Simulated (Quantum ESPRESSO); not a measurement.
# IrO2: valence-band photoemission, part 5 of 22

Wanted: projected DOS of IrO2, weighted into photoemission and X-ray emission spectra, at several levels of theory.

From the literature, measured:
- Band energy, d-band center of the valence band photoemission spectrum relative to the Fermi level: -2.78 eV (valence band photoemission, background-corrected; rutile Ir oxide reference; Centroid computed from the measured valence band spectrum; occupied states only, includes O 2p contribution, depends on background and integration range). “Sub-10-nm-sized Au@AuxIr1−x metal-core/alloy-shell nanoparticles as highly durable catalysts for acidic water splitting”, 2024, pmc:10914371.
- Spin–orbit splitting, Ir 4f core level splitting (4f5/2 - 4f7/2), approximate: 3 eV (XPS, monochromatic Al K-alpha; sintered polycrystalline pellet, fractured in vacuum; core-level 4f splitting from peak positions, not a valence band splitting). “Anomalies in the electronic structure of a 5d transition metal oxide, IrO2”, 2021, arxiv:2109.12330.

Quantum ESPRESSO 7.5; DFT, PBE, plane waves, ultrasoft GBRV pseudopotentials, scalar-relativistic (the session's first sound run).

So far. Step 4 (Projected DOS and spectra): At the Fermi level the DOS is 2.59 states/eV a cell, and on the broadened curves Ir 5d holds 55 % of the total there. Step 5 (The base run: bands): Of the bands kept, 4 cross the Fermi level on this path, both spins counted.

## 6. With spin–orbit coupling: self-consistent run

This step: DFT, PBE, plane waves, norm-conserving PseudoDojo pseudopotentials, with spin-orbit coupling (Quantum ESPRESSO 7.5).

Spin–orbit coupling splits and shifts levels of heavy atoms, so the bands are solved again with spinors.

Input file scf.in:

```
&control
  calculation = 'scf'
  prefix = 'pes'
  outdir = './tmp'
  pseudo_dir = './pp'
  tprnfor = .true.
  tstress = .true.
/
&system
  ibrav = 0
  nat = 6
  ntyp = 3
  ecutwfc = 84.0
  ecutrho = 336.0
  occupations = 'smearing'
  nbnd = 91
  smearing = 'fd'
  degauss = 0.00147
  starting_magnetization(1) = 0.035
  starting_magnetization(2) = -0.035
  noncolin = .true.
  lspinorb = .true.
/
&electrons
  conv_thr = 3.6e-08
  mixing_beta = 0.3
  electron_maxstep = 120
/
ATOMIC_SPECIES
Ir 192.2170 Ir.upf
Ir1 192.2170 Ir.upf
O 15.9990 O.upf
CELL_PARAMETERS angstrom
 4.505100000 0.000000000 0.000000000
 0.000000000 4.505100000 0.000000000
 0.000000000 0.000000000 3.158600000
ATOMIC_POSITIONS crystal
Ir 0.500000000 0.500000000 0.500000000
Ir1 0.000000000 0.000000000 0.000000000
O 0.807700000 0.192300000 0.500000000
O 0.692300000 0.692300000 0.000000000
O 0.192300000 0.807700000 0.500000000
O 0.307700000 0.307700000 0.000000000
K_POINTS automatic
6 6 8 0 0 0
```

Started as:

```console
> OMP_NUM_THREADS=1 mpirun -n 4 pw.x -nk 4 -in scf.in > scf.out
```

The log of the run:

```text
[banner, memory and clock lines left out]
Program PWSCF v.7.5 starts

          URL

     Fixed quantization axis for GGA:     0.000000    0.000000    1.000000
     Message from routine setup:
     using ibrav=0 with symmetry is DISCOURAGED, use correct ibrav instead

     G-vector sticks info

     bravais-lattice index     =            0
     lattice parameter (alat)  =       8.5134  a.u.
     unit-cell volume          =     432.6135 (a.u.)^3
     number of atoms/cell      =            6
     number of atomic types    =            3
     number of electrons       =        58.00
     number of Kohn-Sham states=           91
     kinetic-energy cutoff     =      84.0000  Ry
     charge density cutoff     =     336.0000  Ry
     scf convergence threshold =      3.6E-08
     mixing beta               =       0.3000
     number of iterations used =            8  plain     mixing
     Exchange-correlation= PBE
                           (   1   4   3   4   0   0   0)
     Noncollinear calculation with spin-orbit

     celldm(1)=   8.513405  celldm(2)=   0.000000  celldm(3)=   0.000000
     celldm(4)=   0.000000  celldm(5)=   0.000000  celldm(6)=   0.000000

     crystal axes: (cart. coord. in units of alat)
               a(1) = (   1.000000   0.000000   0.000000 )
               a(2) = (   0.000000   1.000000   0.000000 )
               a(3) = (   0.000000   0.000000   0.701117 )

     reciprocal axes: (cart. coord. in units 2 pi/alat)
               b(1) = (  1.000000  0.000000  0.000000 )
               b(2) = (  0.000000  1.000000  0.000000 )
               b(3) = (  0.000000  0.000000  1.426296 )

     PseudoPot. # 1 for Ir read from file:
     ./pp/Ir.upf
     Pseudo is Norm-conserving + core correction, Zval = 17.0
     Generated using ONCVPSP code by D. R. Hamann
     Using radial grid of 1310 points, 14 beta functions with:
                l(1) =   0
                l(2) =   0
                l(3) =   1
                l(4) =   1
                l(5) =   1
                l(6) =   1
                l(7) =   2
                l(8) =   2
                l(9) =   2
               l(10) =   2
               l(11) =   3
               l(12) =   3
               l(13) =   3
               l(14) =   3

     PseudoPot. # 2 for Ir read from file:
     ./pp/Ir.upf
     Pseudo is Norm-conserving + core correction, Zval = 17.0
     Generated using ONCVPSP code by D. R. Hamann
     Using radial grid of 1310 points, 14 beta functions with:
                l(1) =   0
                l(2) =   0
[...]
PseudoPot. # 3 for O  read from file:
     ./pp/O.upf
     Pseudo is Norm-conserving + core correction, Zval =  6.0
     Generated using ONCVPSP code by D. R. Hamann
     Using radial grid of  936 points,  8 beta functions with:
                l(1) =   0
                l(2) =   0
                l(3) =   1
                l(4) =   1
                l(5) =   1
                l(6) =   1
                l(7) =   2
                l(8) =   2

     atomic species   valence    mass     pseudopotential
     Ir               17.00   192.21700     Ir( 1.00)
     Ir1              17.00   192.21700     Ir( 1.00)
     O                 6.00    15.99900     O ( 1.00)

      8 Sym. Ops., with inversion, found

   Cartesian axes

     site n.     atom                  positions (alat units)
         1        Ir     tau(   1) = (   0.5000000   0.5000000   0.3505583  )
         2        Ir1    tau(   2) = (   0.0000000   0.0000000   0.0000000  )
         3        O      tau(   3) = (   0.8077000   0.1923000   0.3505583  )
         4        O      tau(   4) = (   0.6923000   0.6923000   0.0000000  )
         5        O      tau(   5) = (   0.1923000   0.8077000   0.3505583  )
         6        O      tau(   6) = (   0.3077000   0.3077000   0.0000000  )

     number of k points=    65  Fermi-Dirac smearing, width (Ry)=  0.0015
                       cart. coord. in units 2pi/alat
        k(    1) = (   0.0000000   0.0000000   0.0000000), wk =   0.0034722
        k(    2) = (   0.0000000   0.0000000   0.1782871), wk =   0.0069444
        k(    3) = (   0.0000000   0.0000000   0.3565741), wk =   0.0069444
        k(    4) = (   0.0000000   0.0000000   0.5348612), wk =   0.0069444
        k(    5) = (   0.0000000   0.0000000  -0.7131482), wk =   0.0034722
        k(    6) = (   0.0000000   0.1666667   0.0000000), wk =   0.0138889
        k(    7) = (   0.0000000   0.1666667   0.1782871), wk =   0.0277778
        k(    8) = (   0.0000000   0.1666667   0.3565741), wk =   0.0277778
        k(    9) = (   0.0000000   0.1666667   0.5348612), wk =   0.0277778
        k(   10) = (   0.0000000   0.1666667  -0.7131482), wk =   0.0138889
        k(   11) = (   0.0000000   0.3333333   0.0000000), wk =   0.0138889
        k(   12) = (   0.0000000   0.3333333   0.1782871), wk =   0.0277778
        k(   13) = (   0.0000000   0.3333333   0.3565741), wk =   0.0277778
        k(   14) = (   0.0000000   0.3333333   0.5348612), wk =   0.0277778
        k(   15) = (   0.0000000   0.3333333  -0.7131482), wk =   0.0138889
        k(   16) = (   0.0000000  -0.5000000   0.0000000), wk =   0.0069444
[...]
k(   58) = (  -0.1666667   0.3333333  -0.3565741), wk =   0.0277778
        k(   59) = (  -0.1666667   0.3333333  -0.5348612), wk =   0.0277778
        k(   60) = (  -0.1666667   0.3333333   0.7131482), wk =   0.0138889
        k(   61) = (  -0.3333333   0.3333333   0.0000000), wk =   0.0069444
        k(   62) = (  -0.3333333   0.3333333  -0.1782871), wk =   0.0138889
        k(   63) = (  -0.3333333   0.3333333  -0.3565741), wk =   0.0138889
        k(   64) = (  -0.3333333   0.3333333  -0.5348612), wk =   0.0138889
        k(   65) = (  -0.3333333   0.3333333   0.7131482), wk =   0.0069444

     Dense  grid:    44991 G-vectors     FFT dimensions: (  50,  50,  36)

     Generating pointlists ...
     new r_m :   0.1795 (alat units)  1.5282 (a.u.) for type    1
     new r_m :   0.1795 (alat units)  1.5282 (a.u.) for type    2
     new r_m :   0.1795 (alat units)  1.5282 (a.u.) for type    3

     Initial potential from superposition of free atoms

     starting charge      57.9997, renormalised to      58.0000

     atom number    1 relative position :    0.5000   0.5000   0.3506
     charge :    11.603544  (integrated on a sphere of radius 0.180)
     magnetization :          0.000000    0.000000    0.401445
     magnetization/charge:    0.000000    0.000000    0.034597
     polar coord.: r, theta, phi [deg] :     0.401445    0.000000  360.000000

[...]
31.0288  31.0290  32.0109

          k = 0.0000 0.1667-0.7131 (  5652 PWs)   bands (ev):

[...]
30.7623  30.7628  31.2394

          k = 0.0000 0.3333 0.0000 (  5633 PWs)   bands (ev):

[...]
32.3505  32.3506  32.6753

          k = 0.0000 0.3333 0.1783 (  5641 PWs)   bands (ev):

[...]
32.4059  32.4064  33.5785

          k = 0.0000 0.3333 0.3566 (  5608 PWs)   bands (ev):

[...]
32.3048  32.3053  33.2738

          k = 0.0000 0.3333 0.5349 (  5622 PWs)   bands (ev):

[...]
31.1064  31.1067  32.5071

          k = 0.0000 0.3333-0.7131 (  5628 PWs)   bands (ev):

[...]
31.3385  31.3387  31.6127

          k = 0.0000-0.5000 0.0000 (  5592 PWs)   bands (ev):

[...]
32.2102  32.2103  32.2114

          k = 0.0000-0.5000 0.1783 (  5612 PWs)   bands (ev):

[...]
k = 0.0000-0.5000 0.3566 (  5606 PWs)   bands (ev):

[...]
k = 0.0000-0.5000 0.5349 (  5618 PWs)   bands (ev):

[...]
k = 0.0000-0.5000-0.7131 (  5636 PWs)   bands (ev):

[...]
k = 0.1667 0.1667 0.0000 (  5629 PWs)   bands (ev):

[...]
k = 0.1667 0.1667 0.1783 (  5627 PWs)   bands (ev):

[...]
k = 0.1667 0.1667 0.3566 (  5623 PWs)   bands (ev):

[...]
k = 0.1667 0.1667 0.5349 (  5638 PWs)   bands (ev):

[...]
k = 0.1667 0.1667-0.7131 (  5632 PWs)   bands (ev):

[...]
k = 0.1667 0.3333 0.0000 (  5625 PWs)   bands (ev):

[...]
k = 0.1667 0.3333 0.1783 (  5614 PWs)   bands (ev):

[...]
k = 0.1667 0.3333 0.3566 (  5628 PWs)   bands (ev):

[...]
k = 0.1667 0.3333 0.5349 (  5626 PWs)   bands (ev):

[...]
k = 0.1667 0.3333-0.7131 (  5626 PWs)   bands (ev):

[...]
k = 0.1667-0.5000 0.0000 (  5620 PWs)   bands (ev):

[...]
k = 0.1667-0.5000 0.1783 (  5624 PWs)   bands (ev):

[...]
k = 0.1667-0.5000 0.3566 (  5618 PWs)   bands (ev):

[...]
k = 0.1667-0.5000 0.5349 (  5614 PWs)   bands (ev):

[...]
k = 0.1667-0.5000-0.7131 (  5620 PWs)   bands (ev):

[...]
k = 0.3333 0.3333 0.0000 (  5630 PWs)   bands (ev):

[...]
k = 0.3333 0.3333 0.1783 (  5626 PWs)   bands (ev):

[...]
k = 0.3333 0.3333 0.3566 (  5618 PWs)   bands (ev):

[...]
k = 0.3333 0.3333 0.5349 (  5626 PWs)   bands (ev):

[...]
k = 0.3333 0.3333-0.7131 (  5608 PWs)   bands (ev):

[...]
k = 0.3333-0.5000 0.0000 (  5628 PWs)   bands (ev):

[...]
k = 0.3333-0.5000 0.1783 (  5628 PWs)   bands (ev):

[...]
k = 0.3333-0.5000 0.3566 (  5626 PWs)   bands (ev):

[...]
k = 0.3333-0.5000 0.5349 (  5612 PWs)   bands (ev):

[...]
k = 0.3333-0.5000-0.7131 (  5588 PWs)   bands (ev):

[...]
k =-0.5000-0.5000 0.0000 (  5644 PWs)   bands (ev):

[...]
k =-0.5000-0.5000 0.1783 (  5632 PWs)   bands (ev):

[...]
k =-0.5000-0.5000 0.3566 (  5628 PWs)   bands (ev):

[...]
k =-0.5000-0.5000 0.5349 (  5604 PWs)   bands (ev):

[...]
k =-0.5000-0.5000-0.7131 (  5624 PWs)   bands (ev):

[...]
k =-0.1667 0.1667 0.0000 (  5629 PWs)   bands (ev):

[...]
k =-0.1667 0.1667-0.1783 (  5627 PWs)   bands (ev):

[...]
k =-0.1667 0.1667-0.3566 (  5623 PWs)   bands (ev):

[...]
k =-0.1667 0.1667-0.5349 (  5638 PWs)   bands (ev):

[...]
k =-0.1667 0.1667 0.7131 (  5632 PWs)   bands (ev):

[...]
k =-0.1667 0.3333 0.0000 (  5625 PWs)   bands (ev):

[...]
k =-0.1667 0.3333-0.1783 (  5614 PWs)   bands (ev):

[...]
k =-0.1667 0.3333-0.3566 (  5628 PWs)   bands (ev):

[...]
31.6391  31.6395  33.1421

          k =-0.1667 0.3333-0.5349 (  5626 PWs)   bands (ev):

[...]
31.0755  31.0763  33.0236

          k =-0.1667 0.3333 0.7131 (  5626 PWs)   bands (ev):

[...]
31.4571  31.4573  32.1768

          k =-0.3333 0.3333 0.0000 (  5630 PWs)   bands (ev):

[...]
32.7229  32.7230  33.6129

          k =-0.3333 0.3333-0.1783 (  5626 PWs)   bands (ev):

[...]
32.3994  32.4006  33.4285

          k =-0.3333 0.3333-0.3566 (  5618 PWs)   bands (ev):

[...]
32.4297  32.4307  33.7134

          k =-0.3333 0.3333-0.5349 (  5626 PWs)   bands (ev):

[...]
32.4237  32.4244  33.7935

          k =-0.3333 0.3333 0.7131 (  5608 PWs)   bands (ev):

[...]
5.9243   5.9244   6.3225   6.3226   6.4759   6.4761   6.7811   6.7814
     6.9014   6.9015   8.1937   8.1938   8.7003   8.7005   8.8295   8.8296
     9.8381   9.8389  10.2094  10.2100  10.5926  10.5929  11.2752  11.2753
    12.1249  12.1256  12.5855  12.5859  12.7550  12.7551  13.4391  13.4400
    14.0245  14.0252  14.9820  14.9837  15.9666  15.9667  16.8924  16.8926
    17.8824  17.8825  18.8440  18.8441  23.7972  23.7973  24.0081  24.0087
    24.5737  24.5738  24.9225  24.9229  25.8717  25.8720  26.2513  26.2516
    27.5421  27.5424  28.6816  28.6818  31.4562  31.4567  31.7131  31.7140
    32.4579  32.4581  33.1829

     the Fermi energy is    14.5400 ev

!    total energy              =    -593.45768652 Ry
     estimated scf accuracy    <       0.00000003 Ry
     smearing contrib. (-TS)   =      -0.00035357 Ry
     internal energy E=F+TS    =    -593.45733295 Ry

     The total energy is F=E-TS. E is the sum of the following terms:
     one-electron contribution =    -172.70029777 Ry
     hartree contribution      =     118.92482981 Ry
     xc contribution           =    -120.84756448 Ry
     ewald contribution        =    -418.83430051 Ry

     total magnetization       =    -0.00     0.00    -0.00 Bohr mag/cell
     absolute magnetization    =     0.00 Bohr mag/cell

     convergence has been achieved in  12 iterations

     Forces acting on atoms (cartesian axes, Ry/au):

     atom    1 type  1   force =     0.00000000    0.00000000    0.00000000
     atom    2 type  2   force =     0.00000000    0.00000000    0.00000000
     atom    3 type  3   force =     0.00107671   -0.00107671   -0.00000000
     atom    4 type  3   force =    -0.00107633   -0.00107633    0.00000000
     atom    5 type  3   force =    -0.00107671    0.00107671   -0.00000000
     atom    6 type  3   force =     0.00107633    0.00107633    0.00000000

     Total force =     0.003045     Total SCF correction =     0.000089

     Computing stress (Cartesian axis) and pressure

          total   stress  (Ry/bohr**3)                   (kbar)     P=       57.37
   0.00036145   0.00000006   0.00000000           53.17        0.01        0.00
   0.00000006   0.00036145   0.00000000            0.01       53.17        0.00
   0.00000000   0.00000000   0.00044710            0.00        0.00       65.77

     XML data file, charge density, pseudopotentials, collected wavefunctions

                                        0.00s GPU  (     798 calls)
```

The job ended after 6.7 min (4 MPI ranks of Arm Neoverse V2, shared host).

Numbers from this step:

| Property | Result |
| --- | --- |
| free energy | -8074.4032 eV |
| Fermi energy | 14.54 eV |
| pressure | 5.737 GPa |

The run ends at a pressure of 5.74 GPa, with forces up to 0.039 eV/Å.

(Part 5 of 22 ends here.)

[Logs are printed without paths, hosts, clocks, repeated set-up lines and the standing remarks that a program may print on its own settings, such as how far it seeks lower states.]

[Hosts, paths, dates, database ids (printed as entryN), source tags and the programs' standing remarks are cut or masked in the printed files.]

[Maps of the electrostatic potential energy from the unnamed code leave out the sawtooth potential of an applied field or a dipole correction, so their vacuum need not be flat; work functions include it.]

[Peak lists hold at most the 14 tallest peaks of each spectrum; further lines can be left out.]
